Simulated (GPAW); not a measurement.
Entries from a set of simulations; values are calculated unless marked as measured.

## BiSI (Pnma): one start, several treatments of the self-energy

It takes space group Pnma (No. 62, orthorhombic). The conventional cell has a = 8.460 Å, b = 4.140 Å, c = 10.150 Å, α = 90.00°, β = 90.00°, γ = 90.00°. Nearest to Bi lie 3 S at 2.70 to 2.73 Å and 2 I at 3.00 Å. Nearest to S lie 3 Bi at 2.70 to 2.73 Å. Nearest to I lie 2 Bi at 3.00 Å. Farther neighbours and most contacts between anions are not listed.

```yaml
method: DFT, LDA, plane waves, PAW (and 1 further level or step)
program: GPAW 26.7.0
settings_of_one_run: cutoff 450 eV, GPAW PAW setups 1.2.1 data release, 2×4×2 k-mesh, nbands 433
cost: 4 runs, 67 min in all on 8 MPI ranks of Arm Neoverse V1, shared host (the runs of this entry)
notes: The database entry behind the starting cell differs from later determinations by our own check (about 0.6 % short). The cell and positions come from the Crystallography Open Database and are kept as given unless a step says otherwise. Limits: no spin-orbit coupling. Bands and cutoff are finite, so the gap is not at the basis limit. The miss can reach some tenths of an eV and take either sign; the mesh is an error of its own. The 2×4×2 mesh is coarse for this cell, which bears on the long-range parts of exchange and screening.
g0w0_godby_needs_plasmon_pole: 1.808 eV
g0w0_full_frequency_hilbert_transform: 1.805 eV
g0w0_multipole: 1.807 eV
known_limits: not at the basis limit; no spin-orbit coupling; coarse k mesh
```

G0W0, full frequency, Hilbert transform: −0.003 eV against G0W0, Godby-Needs plasmon pole. G0W0, multipole: −0.001 eV against G0W0, Godby-Needs plasmon pole.

[Paths, hosts, dates, memory and timing lines, banners, echoed tables and standing remarks are left out of the program output.]

[Logs are printed without paths, hosts, clocks, repeated set-up lines and the standing remarks that a program may print on its own settings, such as how far it seeks lower states.]

[Runs of the session that timed out or met a known fault of the program may be left out.]

[Hosts, paths, dates, database ids (printed as entryN), source tags and the programs' standing remarks are cut or masked in the printed files.]
